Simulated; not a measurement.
# BP (F-43m): K_B, q = 0, part 2 of 2

Aim: the structure, spin and electronic states of K_B in BP (F-43m) with charge 0. The model is a cell of 54 host atoms with 1 B taken out and 1 K put in.

Plane-wave PAW DFT, r2SCAN; relaxation and single points of a defect supercell.

So far: The starting structure; Relaxation, r2SCAN.

### Step 3. Levels and charges at this geometry

Level of this step: plane-wave PAW DFT, r2SCAN; single point of a neutral defect supercell on the structure relaxed with r2SCAN; PAW set soft_1.

This run also reports how far each state near the gap is spread, and the spin density at the nuclei.

Input file q0_M2.point/input.yaml:

```yaml
crystal:
  checkpoint: "../q0_M2.relax.run"
  host: checkpoint
basis:
  ecutwfc: 500
  xc_grid: 2
hamiltonian:
  xc: r2scan
  pseudopotentials: { kind: paw, paw: { folder: soft_1 } }
kpoints:
  mp_grid: { grid: [2, 2, 2], shift: [0.5, 0.5, 0.5] }
magnetization:
  spin_polarized: true
  initial_magnetization: 2
  spin_locking: { lock_magnetization: hard }
scf:
  occupations: { method: fixed }
  max_iter: 80
output:
  forces: true
  eigenvalues: true
  charged_corrections:
    epsilon: 9.31
    static_epsilon: 9.42
    defect_position: [0.666667, 0.333333, 0.666667]
  eigenstates: { localisation: true }
  populations: true
  efg: {}
  band_densities: [{ bands: [v1, v1] }, { bands: [c1, c1] }]
  write_density: true
  write_potential: true
  volumetric_format: npy
checkpoint:
  read: "../q0_M2.relax.run"
  write: "../q0_M2.point.run"
  compress: false
  write_wavefunctions: false
  write_every: 100000
```

Launch:

```console
> dft run input.yaml --threads 4 --pin off --max-ram 7536MiB --backend cpu --events-out ev --progress --plain --runs-dir out
```

Numbers of over 12 decimals in the logs are rounded to 6 here.

Output:

```text
[...]
crystal.checkpoint: the structure is that of <dir>, a `relax` run, at its step 15: its result, under r2scan at a charge of 0 e; 54 atoms read, 0 with a starting moment; crystal.structure_sha256 for this input is
[...]
Crystal: 54 atoms, lattice volume = 630.129 Å³
Basis set: ecut = 500 eV, 16049 PW (Γ), exchange–correlation on 144×144×144 points (8 copies of the dense FFT grid, shifted against one another)
Bands: 166, of which v1, the nominal top of the filled ones, is band 111 counted from 1 (110 counted from 0)
Symmetry: 1 space group operations
[...]
k-points: 4 of 8 (time reversal used)
[...]
Stability of the state it starts from, as read at its close in the collinear treatment: not read, because the mixer in use, unlike msr1, does not test its closes by its own steps (another_mixer); its run was given moments
Starting moments: Σ|m| = 2 μB on 54 of 54 sites; this step starts from the density that it was given
[...]
SCF iter   1: F=—  HF=-26127.305436 eV  |F-HF|=—  |Δ(HF+E_count)|=         —  Δρ=6.73e-7 (↑6.73e-7 ↓6.57e-7)  dr2=9.70e-9  dr2_τ=5.92e-11  dr2_m=1.03e-11  M=2.000 μB ∫|m|=2.129 μB  β_m=1.20  ethr=1.38e-11  ⟨swp⟩=3.0  Hψ=3108  notcnv=0
[...]
SCF iter   2: F=-26127.305436 eV  HF=-26127.305436 eV  |F-HF|=3.72e-9  |Δ(HF+E_count)|=   2.61e-9  Δρ=5.24e-7 (↑5.24e-7 ↓5.18e-7)  dr2=5.95e-9  dr2_τ=3.48e-11  dr2_m=1.91e-12  M=2.000 μB ∫|m|=2.129 μB  ethr=4.37e-12  ⟨swp⟩=8.0  Hψ=5558  notcnv=0
SCF 1 converged in 2 iterations: F = -26127.305436 eV  dr2 = 5.95e-9
[...]
this state was not tested for a lower state beside it, because the mixer in use, unlike msr1, does not test its closes by its own steps (another_mixer; see scf.mixing.algorithm and scf.lower_state_search)
SCF converged after 2 iterations
Magnetization: 2.0000 μB (112.0000 up, 110.0000 down)
Absolute magnetization: 2.1329 μB (∫|ρ↑−ρ↓|, with the PAW one-centre terms)
[...]
Per-site moments (μB) at R_I (Å): [(0.000658038, 0.808527), (0.013288, 0.796283), (0.000693972, 0.807718), [... 51 left out ...]
Free energy (F): -26127.305436 eV
[...]
Internal energy: -26127.305436 eV  (E = F + TS)
E sigma→0 (E₀):  -26127.305436 eV
Fermi energy:    10.141007 (↑ 10.141007, ↓ 9.917194) eV
[...]
--- Forces (eV/Å), atoms counted from 1 ---
  atom   1  B      0.00066348    -0.00098678    -0.00122922
  atom   2  P     -0.00174070    -0.00244888    -0.00242464
  [... 19 atoms left out ...]
  atom  22  P      0.00183868     0.00197315     0.00403914
  [... 1 atom left out ...]
  atom  24  P      0.00225281     0.00139616    -0.00045090
  atom  25  B     -0.00048219    -0.00008563     0.00077189
  [... 2 atoms left out ...]
  atom  28  P      0.00143619     0.00330568     0.00356160
  atom  29  B      0.00933499     0.00311317     0.00203559
  [... 5 atoms left out ...]
  atom  35  B     -0.00062539     0.00149117    -0.00077394
  [... 1 atom left out ...]
  atom  37  B     -0.00046812    -0.00130760     0.00173703
  [... 2 atoms left out ...]
  atom  40  P      0.00409937    -0.00244272     0.00388389
  [... 2 atoms left out ...]
  atom  43  B     -0.00164593    -0.00178260    -0.00091522
  [... 3 atoms left out ...]
  atom  47  K     -0.00776225    -0.00108349    -0.00124651
  [... 7 atoms left out ...]
  max |Σ_I F_I| component: 6.36e-3 eV/Å
--- PAW observables at the nuclei: V_zz in 10²¹ V/m², potentials from the cell's mean, atoms counted from 1 ---
  [... 42 lines on atoms farther from the defect left out ...]
  atom  22  P  V_zz =    -3.479229   η = 0.2262   by run symmetry: allowed
            electrostatic potential = -1496.052317 V   contact ρ = 16085.944898 e/Å³   contact ρ_s (e/Å³): all electrons +1.330430, valence +1.249373
  [... 2 lines on atoms farther from the defect left out ...]
  atom  24  P  V_zz =    -7.873247   η = 0.0083   by run symmetry: allowed
[...]
atom  25  B  V_zz =    +0.203560   η = 0.9238   by run symmetry: allowed
[...]
atom  28  P  V_zz =    -1.556997   η = 0.7033   by run symmetry: allowed
[...]
atom  29  B  V_zz =    +0.222847   η = 0.3251   by run symmetry: allowed
[...]
atom  35  B  V_zz =    +0.198626   η = 0.3624   by run symmetry: allowed
[...]
atom  37  B  V_zz =    +0.208292   η = 0.9061   by run symmetry: allowed
[...]
atom  40  P  V_zz =    -1.609859   η = 0.7086   by run symmetry: allowed
[...]
atom  43  B  V_zz =    -0.272245   η = 0.7107   by run symmetry: allowed
[...]
atom  47  K  V_zz =    -2.374598   η = 0.0071   by run symmetry: allowed
[...]
--- Band table (eV; the first three rows and the last of 8) ---
[...]
[... further k-points left out ...]
--- Löwdin populations: 54 sites ---
  site symbol       q [e]    m [muB]
     0      B      3.6388     0.0019
     1      P      4.2476     0.0129
  [... 19 atoms left out ...]
    21      P      4.5518     0.2307
  [... 1 atom left out ...]
    23      P      4.7458     0.1221
    24      B      3.6515     0.0391
  [... 2 atoms left out ...]
    27      P      4.5349     0.3827
    28      B      3.6763     0.0762
  [... 5 atoms left out ...]
    34      B      3.6709     0.0548
  [... 1 atom left out ...]
    36      B      3.6525     0.0391
  [... 2 atoms left out ...]
    39      P      4.5408     0.3902
  [... 2 atoms left out ...]
    42      B      3.6648     0.0227
  [... 3 atoms left out ...]
    46      K      8.1545     0.0172
  [... 7 atoms left out ...]
  spilling = 0.009375 (of n_electrons = 222.000000)
--- Band densities, each state counted as filled ---
  window                                       electrons  max residual (eV)  cut levels
  bands: [v1, v1]                    1.000000 + 1.000000             1.3e-5           0
  bands: [c1, c1]                    1.000000 + 1.000000             1.3e-5           0
```

The job ended after 61 s (4 threads of Arm Neoverse V1, shared host; peak memory 3 GiB; 4 min of CPU time).

States next to the filling edge at the first k-point, on the run's own zero (eigenstates.tsv). The participation number counts the atoms that a state is spread over, of 54; bands count from 0.

| spin | band | energy (eV) | occupation | participation | largest share on | share |
| --- | --- | --- | --- | --- | --- | --- |
| down | 104 | 8.169 | 1.00 | 42.1 | B45 | 0.05 |
| down | 105 | 8.336 | 1.00 | 40.6 | B53 | 0.04 |
| down | 106 | 8.383 | 1.00 | 20.9 | P24 | 0.15 |
| down | 107 | 8.787 | 1.00 | 45.0 | P40 | 0.04 |
| down | 108 | 8.899 | 1.00 | 47.7 | P48 | 0.03 |
| down | 109 | 9.917 | 1.00 | 13.7 | P22 | 0.21 |
| down | 110 | 10.264 | 0.00 | 19.7 | P24 | 0.14 |
| down | 111 | 10.489 | 0.00 | 20.4 | P40 | 0.13 |
| down | 112 | 11.331 | 0.00 | 50.2 | P20 | 0.03 |
| down | 113 | 11.354 | 0.00 | 47.5 | P28 | 0.03 |
| down | 114 | 11.447 | 0.00 | 47.7 | P14 | 0.04 |
| up | 106 | 8.235 | 1.00 | 42.7 | B41 | 0.04 |
| up | 107 | 8.687 | 1.00 | 42.7 | P24 | 0.05 |
| up | 108 | 8.801 | 1.00 | 45.7 | P28 | 0.04 |
| up | 109 | 9.497 | 1.00 | 13.2 | P22 | 0.23 |
| up | 110 | 9.858 | 1.00 | 14.0 | P24 | 0.21 |
| up | 111 | 9.914 | 1.00 | 19.4 | P40 | 0.16 |
| up | 112 | 11.295 | 0.00 | 50.3 | P20 | 0.03 |
| up | 113 | 11.307 | 0.00 | 48.3 | B23 | 0.03 |
| up | 114 | 11.390 | 0.00 | 48.4 | P14 | 0.04 |
| up | 115 | 11.600 | 0.00 | 43.7 | P48 | 0.04 |
| up | 116 | 11.644 | 0.00 | 41.9 | P48 | 0.04 |

Under r2SCAN at the first k-point of a 2×2×2 shifted mesh, the highest filled state is spin down, spread over 14 of 54 atoms, and the lowest empty one, 0.35 eV above it, is spin down, spread over 20 of 54 atoms.

Löwdin populations of the atoms near the centre, and their excess over far atoms of the same element, which can also hold differences between inequivalent host sites (the log counts sites from 0):

| atom | distance from the centre (Å) | electrons | excess |
| --- | --- | --- | --- |
| K47 | 0.65 | 8.154 | - |
| P24 | 2.06 | 4.746 | 0.477 |
| P40 | 2.59 | 4.541 | 0.272 |
| P28 | 2.62 | 4.535 | 0.266 |
| P22 | 2.76 | 4.552 | 0.283 |
| B43 | 3.20 | 3.665 | 0.026 |
| B25 | 3.20 | 3.652 | 0.013 |
| B37 | 3.21 | 3.652 | 0.014 |

The largest moments in the atoms' spheres: P40 0.12, P28 0.11, P22 0.07, K47 0.04, B41 0.04, P24 0.04 μB.

Isotropic hyperfine couplings from the contact spin densities (Fermi contact term with core polarisation, no dipolar part), the largest:

| atom | isotope | distance from the centre (Å) | contact spin density (e/Å³) | A (MHz) |
| --- | --- | --- | --- | --- |
| P28 | 31P | 2.62 | 1.41 | 189.5 |
| P22 | 31P | 2.76 | 1.33 | 178.5 |
| P40 | 31P | 2.59 | 1.31 | 176.0 |
| P16 | 31P | 4.93 | 0.470 | 63.1 |
| P4 | 31P | 4.92 | 0.327 | 43.9 |
| P34 | 31P | 4.93 | 0.312 | 41.9 |
| P24 | 31P | 2.06 | 0.280 | 37.5 |
| P2 | 31P | 4.92 | 0.250 | 33.6 |
| P32 | 31P | 4.92 | 0.246 | 33.1 |
| P20 | 31P | 4.89 | 0.241 | 32.4 |

Spin density in the ac plane at fractional y = 0.333, through the centre, with atoms of B and K within 0.45 Å of it.

Values in e/Å³, 13 rows by 16 columns, each cell a mean:
```
 0.000  0.001  0.001  0.000  0.001  0.007  0.009  0.003  0.001  0.001  0.002  0.005  0.002  0.000  0.000  0.000
 0.000  0.000  0.001  0.002  0.002  0.002  0.002  0.002  0.012  0.022  0.009  0.002  0.001  0.002  0.005  0.002
 0.000  0.000  0.000  0.001  0.004  0.004  0.001  0.001  0.011  0.031  0.024  0.006  0.001  0.002  0.007  0.003
 0.010  0.011  0.000  0.007  0.015  0.011  0.006  0.002  0.002  0.007  0.010  0.005  0.001  0.001  0.004  0.008
 0.020  0.054  0.020  0.005  0.045  0.029  0.009  0.007  0.004  0.004  0.004  0.006  0.004  0.012  0.010  0.002
-0.001  0.013  0.023  0.004  0.015  0.017  0.002  0.005  0.012  0.008  0.006  0.016  0.004  0.020  0.036  0.008
 0.001  0.004  0.000  0.002  0.003  0.001  0.000  0.001  0.005  0.012  0.005  0.004  0.003  0.005  0.020  0.008
-0.004  0.001  0.001  0.000  0.002  0.002  0.000  0.001 -0.001  0.004  0.008  0.002  0.001  0.000  0.001 -0.001
 0.002  0.007  0.003  0.002  0.002  0.002  0.003  0.001  0.002  0.005  0.006  0.002  0.001  0.002  0.002  0.000
 0.002  0.015  0.017  0.009  0.003  0.001  0.001  0.002  0.004  0.007  0.005  0.002  0.003  0.004  0.005  0.002
 0.000  0.001  0.002  0.001  0.003  0.001  0.000  0.000  0.003  0.005  0.001  0.000  0.001  0.002  0.002  0.002
 0.000  0.000  0.000  0.004  0.018  0.011  0.001  0.000  0.002  0.010  0.008  0.001  0.000  0.000  0.000  0.000
 0.000  0.000  0.000  0.002  0.013  0.013  0.004  0.003  0.003  0.004  0.008  0.003  0.001  0.000  0.000  0.000
```
Columns run along a (9.6 Å), rows up along c (9.6 Å). Atoms in or near the plane, at fractional coordinates: B at (0.00, 0.00), B at (0.01, 0.33), B at (0.00, 0.67), B at (0.34, 0.00), B at (0.33, 0.33), B at (0.33, 0.67), B at (0.67, 0.00), B at (0.67, 0.33), K at (0.69, 0.58).

Valence density in the ac plane at fractional y = 0.333, through the centre, with atoms of B and K within 0.45 Å of it. It is the smooth field of the valence electrons, not physical close to the nuclei.

Ten steps, logarithmic in the rise over the least value, from '0' (0.0 e/Å³) to '9' (4.0 e/Å³), each cell a mean:
```
566555566566555566566555566
555665566555665566555665566
444455555444555555444555555
422345555432345555432345555
421124565421123454321124565
532113566531001333310013566
554223566543100244420012456
565444565554311367763113455
666555566565432479997323456
655565566555543369998633456
544455555445554447999744455
443345555433445444688643455
542224565422345554345433455
543113566532234555432222456
654223456543223566543223456
555444555555434565555444555
566555566566555566566555566
556665566555665566655555565
444555555444555565544555555
432345555432345555432345555
421124565421124565421124565
531113566532123566531013566
553223456653223466653223456
555444555565444565555444555
```
Columns run along a (9.6 Å), rows up along c (9.6 Å). Atoms in or near the plane, at fractional coordinates: B at (0.00, 0.00), B at (0.01, 0.33), B at (0.00, 0.67), B at (0.34, 0.00), B at (0.33, 0.33), B at (0.33, 0.67), B at (0.67, 0.00), B at (0.67, 0.33), K at (0.69, 0.58).

Electrostatic potential energy in the ac plane at fractional y = 0.333, through the centre, with atoms of B and K within 0.45 Å of it. With pseudopotentials it is smooth inside the atoms' cores, unlike the true potential.

Values in eV, 13 rows by 16 columns, each cell a mean:
```
-21  -3   0  -7  -2 -18 -13   3  -7  -2 -13 -20   2  -4  -5  -5
  8   9   4 -15 -10   6   9   8  -6 -11   5   8   9  -2 -18  -3
  9  12  11   6   1   7  12  12  10   7   9  12  12  10   3   2
-13   8  11   8 -15 -18   5  12  11   7   5   9  12  12   5 -20
-28  -5   4   1  -7 -27 -12   9  10  -2 -25 -20   3  10   8 -12
  2   5   0 -19  -8   3   4   5   6   4 -19 -31 -16   6   5   0
  4  10   9   0  -3   7  10   7   3   7   6  -4  -2   7   7   1
  0  10  11   9  -4  -4   9  11   8   1  -3   7  10  10   7  -6
-30  -2   7   6 -12 -31 -11   8   7  -4 -30 -19   6   6   5 -21
-11  -2  -1 -14  -3  -6  -5   3 -12  -7  -6 -12   3  -7 -13   0
  9  10   7  -9 -10   6  10   9  -5 -15   2  10  10   3 -11  -2
  7  12  12   8   1   4  11  12  10   3   2  10  12  11   6   0
-22   5  10   8 -14 -27  -4   9   9  -4 -28 -12   9   9   4 -25
```
Columns run along a (9.6 Å; values clipped at the 3rd and 97th percentile), rows up along c (9.6 Å). Atoms in or near the plane, at fractional coordinates: B at (0.00, 0.00), B at (0.01, 0.33), B at (0.00, 0.67), B at (0.34, 0.00), B at (0.33, 0.33), B at (0.33, 0.67), B at (0.67, 0.00), B at (0.67, 0.33), K at (0.69, 0.58).

From the caveats of place-levels on the r2SCAN run of this state at a 2×2×2 shifted mesh, each cut to its opening words:

- charge 0 (2 μB): the far atoms show a dipole or second moment of the defect's charge, for which the correction takes or leaves out 0.208 eV: further moments aren't read, and [...]
- charge 0 (2 μB): flagged: stability check not made

### Step 4. Outcome

| Property | Result |
| --- | --- |
| charge | 0 |
| total moment | 2.00 μB, locked in the input |
| energy over the lowest state of this charge, uncorrected | 0.07 eV |
| energy gained in the first finished relaxation of this state as set up | 13.96 eV, from the randomly displaced start |
| largest displacement from the ideal sites | 0.80 Å |
| neighbours of K47 | P 2.52, P 2.54, P 2.55, P 2.70, B 2.71, B 2.79, B 2.81 Å |
| move of K47 off its site | 0.65 Å |
| highest filled state at the first k-point | spin down, spread over 14 of 54 atoms |
| lowest empty state at the first k-point | 0.35 eV above it, spin down, spread over 20 of 54 atoms |
| largest contact hyperfine coupling | 190 MHz (31P, P28) |

In words: At charge 0 the cell relaxes by 13.96 eV from its start (a figure that depends in part on that start) in its first finished relaxation; after the last one (r2SCAN) atoms stand up to 0.80 Å from the ideal sites; at the first k-point the highest filled state is spread over 14 of 54 atoms and the lowest empty one lies 0.35 eV above it. place-levels (r2SCAN) holds charge 0 at 0 μB (lowest) and 2 μB (0.07 eV over the lowest), and puts (+1/0) at 0.48 eV and (0/−1) at 1.07 eV above the valence top, with a gap of 1.41 eV. Another run of this charge, with another spin or start, lies 0.07 eV lower under r2SCAN at a 2×2×2 shifted mesh, a margin that sampling or further relaxation can turn. The energy fell by 13.964 eV from the randomly displaced start; against the sites as typed, P22 ends farthest off, by 0.80 Å, once the mean shift is taken out. K47 ends 0.65 Å from where it was put, so the defect's name tells the start alone. Keep in mind: r2SCAN makes the gap too small and tends to spread out bound carriers.

[Logs are printed without paths, hosts, clocks, repeated set-up lines and the standing remarks that a program may print on its own settings, such as how far it seeks lower states.]

[Hosts, paths, dates, database ids (printed as entryN), source tags and the programs' standing remarks are cut or masked in the printed files.]

[A defect's name tells the site on which it was built; relaxed atoms can leave that site.]

[For some hosts the program warned that the k-mesh of the response run may be too coarse for force constants and the static dielectric constant; such warnings are not shown here.]
